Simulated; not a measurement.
# Carriers in SnSeS

Aim: where do the bands of SnSeS have their extrema, how heavy are electrons and holes, and what Seebeck coefficient follows?

Method: DFT PBEsol, scalar-relativistic, plane waves, PAW; PAW set soft_1.

Most raw output is cut from this account.

## Step 1: Set-up

The structure is trigonal, space group P3m1 (No. 156). The conventional cell has a = 3.760 Å, b = 3.760 Å, c = 6.364 Å, α = 90.00°, β = 90.00°, γ = 120.00°. Nearest to Sn lie 3 S at 2.61 Å and 3 Se at 2.69 Å. Nearest to Se lie 3 Sn at 2.69 Å. S has 3 Sn at 2.61 Å nearest. Farther neighbours and most contacts between anions are not listed.

As a file:

```cif
data_structure
_symmetry_space_group_name_H-M 'P3m1'
_symmetry_Int_Tables_number 156
_cell_length_a 3.7602
_cell_length_b 3.7602
_cell_length_c 6.3640
_cell_angle_alpha 90.000
_cell_angle_beta 90.000
_cell_angle_gamma 120.000
_cell_volume 77.93
loop_
_atom_site_label
_atom_site_type_symbol
_atom_site_symmetry_multiplicity
_atom_site_Wyckoff_symbol
_atom_site_fract_x
_atom_site_fract_y
_atom_site_fract_z
_atom_site_occupancy
Sn1 Sn 1 b 0.33333 0.66667 0.00765 1
Se1 Se 1 a 0.00000 0.00000 0.75771 1
S1 S 1 c 0.66667 0.33333 0.23464 1
```

## Step 2: A first look on a coarse mesh

A cheap first run: it tells metal from semiconductor and sets the mesh and the occupations of what follows.

Contents of input.yaml:

```yaml
crystal:
  lattice:
    - [3.760203, 0.0, 0.0]
    - [-1.880101, 3.256431, 0.0]
    - [0.0, 0.0, 6.364025]
  atoms:
    - { symbol: Sn, position: [0.333333, 0.666667, 0.007646] }
    - { symbol: Se, position: [0.0, 0.0, 0.75771] }
    - { symbol: S, position: [0.666667, 0.333333, 0.234645] }
kpoints:
  mp_grid: { grid: [6, 6, 4] }
hamiltonian:
  xc: pbesol
  pseudopotentials: { kind: paw, paw: { folder: soft_1 }, xc_functional: pbe }
scf:
  occupations: { method: gaussian, width: 0.1 }
output:
  forces: true
  stress: true
  eigenvalues: true
```

On the command line:

```
dft run input.yaml --threads 4 --pin off --max-ram 10240MiB --backend cpu --events-out ev --progress --plain --runs-dir out
```

Elapsed: 1.5 s, on 4 threads of Arm Neoverse V1, shared host; peak memory 0.39 GiB.

This step gave:

```
free energy                         : -12260.0478 eV
pressure                            : -0.6905 GPa
energy per atom                     : -4086.6826 eV
volume per atom                     : 25.98 Å³/atom
VBM k                               : 0, 0, -0.5
CBM k                               : 0, -0.5, -0.5
gap on the ground-state mesh        : 0.9245 eV
direct gap on the ground-state mesh : 1.312 eV
```

The cell starts near rest (-0.7 GPa), and the mesh shows a gap of 0.92 eV.

## Step 3: Relaxation

Band edges move by tens of meV for each per cent of volume, so cell and ions are relaxed before anything is read from the bands.

input.yaml, the sections that differ from step 2:

```yaml
kpoints:
  mp_grid: { grid: [9, 9, 4] }
scf:
  occupations: { method: gaussian, width: 0.02 }
relax:
  adjacent_minimum: "off"
  f_tol: 0.005
  max_steps: 80
  cell: { stress_tol: 0.05 }
# crystal, hamiltonian, output: as in step 2
```

Run time: 19 s. Hardware: 4 threads; peak memory 0.47 GiB; 72 s of CPU time.

Step by step:

```csv
step,energy less that of the first step (eV),largest force component (eV/Å),pressure (GPa),volume (Å³)
1,0.0000,0.0505,-0.73,77.93
2,0.0109,0.2914,-0.03,74.00
3,-0.0068,0.0543,0.08,75.78
4,-0.0081,0.0206,-0.03,75.11
5,-0.0093,0.0453,-0.02,74.08
6,-0.0097,0.0234,-0.01,73.60
7,-0.0097,0.0019,0.00,73.71
8*,-0.0094,0.0019,0.00,73.71
```

Relaxation steps marked * repeat the geometry before them on a plane-wave basis chosen anew for their cell, so energy and pressure can jump there. Relaxation step 2 was tried and not accepted.

The run keeps the 6 symmetry operations that it works with, so distortions that break them were not tested.

```csv
"conventional cell, symmetrised",before,after,change
a (Å),3.760,3.734,-0.7 %
b (Å),3.760,3.734,-0.7 %
c (Å),6.364,6.105,-4.1 %
volume (Å³/atom),25.98,24.57,-5.4 %
```

The atoms that moved most (Å, as changes of fractional coordinates times the final cell):

```csv
atom,dx,dy,dz,length
Se2,0.000,0.000,-0.075,0.075
S3,0.000,0.000,0.074,0.074
```

Final coordinates:

```xyz
3
Lattice="3.7338 0.0000 0.0000 -1.8669 3.2336 0.0000 0.0000 0.0000 6.1055" Properties=species:S:1:pos:R:3 pbc="T T T"
Sn    0.0000    2.1557    0.0478
Se    0.0000    0.0000    4.5511
S     1.8669    1.0779    1.5066
```

Numbers from this step:

* free energy: -12260.0663 eV
* pressure: -0.001864 GPa
* energy per atom: -4086.6888 eV
* volume per atom: 24.57 Å³/atom
* VBM k: 0, 0.1111, -0.25
* CBM k: 0, 0.4444, 0.25
* gap on the ground-state mesh: 0.8781 eV
* direct gap on the ground-state mesh: 1.315 eV

The relaxation ends with a largest force component of 0.0019 eV/Å and a pressure of 0.00 GPa.

## Step 4: Tighter thresholds

The runs that follow take small differences, which need a base closer to rest than an ordinary relaxation gives.

input.yaml, the sections that differ from step 3:

```yaml
crystal:
  lattice:
    - [3.7337878708, -2.866e-07, 0.0]
    - [-1.8668936872, 3.2335552918, 0.0]
    - [0.0, 0.0, 6.1054732896]
  atoms:
    - { symbol: Sn, position: [0.3333333333, 0.6666666667, 0.0078248145] }
    - { symbol: Se, position: [0.0, 0.0, 0.7454171097] }
    - { symbol: S, position: [0.6666666667, 0.3333333333, 0.2467590757] }
scf:
  occupations: { method: fixed }
relax:
  adjacent_minimum: "off"
  f_tol: 0.001
  max_steps: 60
  cell: { stress_tol: 0.01 }
# kpoints, hamiltonian, output: as in step 3
```

The job ended after 9.3 s (4 threads; peak memory 0.45 GiB).

Little changed from the start: no atom moved by 0.005 Å and no cell edge by 0.1 %.

This step gave:

* pressure: -0.001454 GPa
* gap on the ground-state mesh: 0.8779 eV
* direct gap on the ground-state mesh: 1.314 eV

## Step 5: Band mesh and path

A mesh of 18×18×8 points at fixed density shows where the extrema lie and feeds the interpolation.

Contents of input.yaml:

```yaml
crystal:
  lattice:
    - [3.7338239197, -2.866e-07, 0.0]
    - [-1.8669117116, 3.233586511, 0.0]
    - [0.0, 0.0, 6.1057871006]
  atoms:
    - { symbol: Sn, position: [0.3333333333, 0.6666666667, 0.0078435072] }
    - { symbol: Se, position: [0.0, 0.0, 0.7454315222] }
    - { symbol: S, position: [0.6666666667, 0.3333333333, 0.2467259705] }
kpoints:
  mp_grid: { grid: [9, 9, 4] }
  band_path:
    path:
      - [[0.0, 0.0, 0.0], [0.5, 0.0, 0.0], [0.33333333, 0.33333333, 0.0], [0.0, 0.0, 0.0], [0.0, 0.0, 0.5], [0.5, 0.0, 0.5], [0.33333333, 0.33333333, 0.5], [0.0, 0.0, 0.5]]
      - [[0.5, 0.0, 0.5], [0.5, 0.0, 0.0]]
      - [[0.33333333, 0.33333333, 0.5], [0.33333333, 0.33333333, 0.0]]
    npoints: 8
hamiltonian:
  xc: pbesol
  pseudopotentials: { kind: paw, paw: { folder: soft_1 }, xc_functional: pbe }
scf:
  occupations: { method: gaussian, width: 0.01 }
  n_extra_bands: 9
output:
  eigenvalues: true
  boltztrap: { nscf_kmesh: [18, 18, 8] }
checkpoint:
  read: start.run
  write: ck
  compress: false
  write_wavefunctions: false
  write_every: 100000
```

The job ended after 13 s (4 threads; peak memory 0.51 GiB).

This step gave:

```yaml
free_energy: -12260.0664 eV
```

Electronic bands along the path, in eV, zero at the Fermi level of the run; v1 is the highest filled band, c1 the lowest empty one:

```csv
point,v4,v3,v2,v1,c1,c2,c3,c4
Γ,-1.40,-0.66,-0.52,-0.52,0.79,2.77,4.44,4.44
halfway,-2.75,-2.41,-0.79,-0.56,1.65,3.63,5.14,5.29
M,-3.36,-3.06,-1.69,-0.76,0.79,3.47,5.00,5.13
halfway,-3.72,-3.31,-1.76,-1.67,1.15,4.76,5.17,5.88
K,-4.01,-3.78,-2.09,-1.92,1.01,5.91,5.99,6.43
halfway,-3.76,-2.00,-1.56,-0.70,1.83,4.57,4.83,5.39
Γ,-1.40,-0.66,-0.52,-0.52,0.79,2.77,4.44,4.44
halfway,-1.42,-1.42,-0.48,-0.48,1.57,2.80,4.32,4.32
A,-1.43,-1.43,-0.44,-0.44,2.04,2.82,4.20,4.20
halfway,-2.29,-2.24,-1.91,-0.79,1.38,4.16,5.34,5.40
L,-2.92,-2.48,-1.31,-1.10,0.45,3.77,4.47,5.42
halfway,-3.97,-3.17,-1.14,-0.96,1.35,4.18,4.85,5.32
H,-4.52,-4.14,-1.02,-0.86,2.03,4.26,4.31,5.92
halfway,-3.21,-2.34,-1.49,-1.22,1.84,4.32,5.25,5.56
A,-1.43,-1.43,-0.44,-0.44,2.04,2.82,4.20,4.20
jump to L,-2.92,-2.48,-1.31,-1.10,0.45,3.77,4.47,5.42
halfway,-3.00,-2.99,-1.33,-0.93,0.46,3.64,5.19,5.49
M,-3.36,-3.06,-1.69,-0.76,0.79,3.47,5.00,5.13
jump to H,-4.52,-4.14,-1.02,-0.86,2.03,4.26,4.31,5.92
halfway,-4.30,-3.97,-1.54,-1.39,1.49,5.02,5.09,6.24
K,-4.01,-3.78,-2.09,-1.92,1.01,5.91,5.99,6.43
```

The path shows an indirect gap of 0.84 eV (valence top at A, conduction bottom between L and M). The least direct gap is 1.31 eV.

## Step 6: Search between mesh points

An extremum need not lie on a mesh point. Small steps around each candidate give slope and curvature, and a Newton step moves towards the true extremum.

input.yaml, the sections that differ from step 5:

```yaml
kpoints:
  mp_grid: { grid: [9, 9, 4] }
output:
  eigenvalues: true
  eigenstates:
    kpoints:
      - [0.0, 0.444444444, 0.375]
      - [0.032075015, 0.428406939, 0.375]
      - [-2.0e-09, 0.472222223, 0.375]
      - [0.0, 0.444444444, 0.427451111]
      - [0.022680459, 0.452746072, 0.375]
      - [0.022680462, 0.41346236, 0.375]
      - [0.022680461, 0.433104216, 0.412088536]
      - [0.022680461, 0.433104216, 0.337911464]
      [... 30 more points cut here ...]
# crystal, hamiltonian, scf, checkpoint: as in step 5
```

Elapsed: 3.7 s, on 4 threads; peak memory 0.43 GiB; 14 s of CPU time.

## Step 7: Locating the extrema

input.yaml, the sections that differ from step 6:

```yaml
output:
  eigenvalues: true
  eigenstates:
    kpoints:
      - [0.0, 0.460364196, 0.339617961]
      - [0.010691672, 0.455018361, 0.339617961]
      - [-1.0e-09, 0.469623455, 0.339617961]
      - [0.0, 0.460364196, 0.357101665]
      - [0.007560153, 0.463131405, 0.339617961]
      - [0.007560154, 0.450036834, 0.339617961]
      - [0.007560154, 0.45658412, 0.351980807]
      - [0.007560154, 0.45658412, 0.327255116]
      [... 30 more points cut here ...]
# crystal, kpoints, hamiltonian, scf, checkpoint: as in step 6
```

The job ended after 3.7 s (4 threads; peak memory 0.43 GiB; 14 s of CPU time).

## Step 8: Curvature at the band edges

The curvature is taken from levels at small steps around each extremum, in 13 directions and at two step lengths.

input.yaml, the sections that differ from step 7:

```yaml
output:
  eigenvalues: true
  eigenstates:
    kpoints:
      - [0.0, 0.46099793, 0.34027163]
      - [0.004754052, 0.458620905, 0.34027163]
      - [0.0, 0.465115061, 0.34027163]
      - [0.0, 0.46099793, 0.34804576]
      - [0.003361622, 0.46222837, 0.34027163]
      - [0.003361623, 0.456405869, 0.34027163]
      - [0.003361623, 0.459317119, 0.34576877]
      - [0.003361623, 0.459317119, 0.33477449]
      [... 257 more points cut here ...]
# crystal, kpoints, hamiltonian, scf, checkpoint: as in step 7
```

Elapsed: 12 s, on 4 threads; peak memory 0.51 GiB.

This step gave:

| Property | Result |
| --- | --- |
| gap | 0.7942 eV |
| least direct gap at the extrema | 1.314 eV |

Principal masses from central differences at 0.008 and 0.03 1/Å; none where several bands meet, where no mass tensor could be fitted or where the gap at the point is too small for a parabola. Band extrema:

```csv
band,point,k1,k2,k3,valleys in the zone,degeneracy,E - E_VBM (eV),direct gap there (eV),m1 (m_e),m2 (m_e),m3 (m_e),DOS mass of one valley (m_e),conductivity mass (m_e),non-parabolicity (1/eV)
conduction,"(0,0.46,0.34)",0,0.461,0.3403,6,1,0.7942,1.381,0.203,0.452,0.659,0.393,0.347,-
conduction,Γ,0,0,0,1,1,1.228,1.314,0.129,0.129,0.162,0.139,0.138,-
conduction,K,0.3333,0.3333,0,2,1,1.446,2.928,0.444,0.887,0.887,0.704,0.666,-
valence,"(0,0.08,-0.28)",0,0.0756,-0.2777,6,1,0,2.306,0.268,1.28,22.5,1.97,0.657,-
valence,H,0.3333,0.3333,-0.5,2,1,-0.4233,2.891,0.375,5.3,5.3,2.19,0.986,-
```

Cartesian directions of the cell. Directional masses, by row:

```csv
band,point,branch from the edge,offset from the edge (eV),m along 100 (m_e),m along 010 (m_e),m along 001 (m_e),m along 110 (m_e),m along 101 (m_e),m along 011 (m_e),m along 111 (m_e)
conduction,"(0,0.46,0.34)",1,0,0.203,0.656,0.454,0.31,0.281,0.559,0.353
conduction,Γ,1,0,0.129,0.129,0.162,0.129,0.143,0.143,0.138
conduction,K,1,0,0.886,0.886,0.445,0.886,0.591,0.591,0.666
valence,"(0,0.08,-0.28)",1,0,0.268,1.75,3.89,0.464,0.501,12,0.772
valence,H,1,0,4.97,4.97,0.37,4.97,0.706,0.707,0.995
```

The refined gap is 0.794 eV, 84 meV under the value on the ground-state mesh, which misses an extremum.

(Continued in part 2 of 2.)

[Launcher and loader lines and one remark on files are left out of these logs.]

[Logs are printed without paths, hosts, clocks, repeated set-up lines and the standing remarks that a program may print on its own settings, such as how far it seeks lower states.]

[Hosts, paths, dates, database ids (printed as entryN), source tags and the programs' standing remarks are cut or masked in the printed files.]
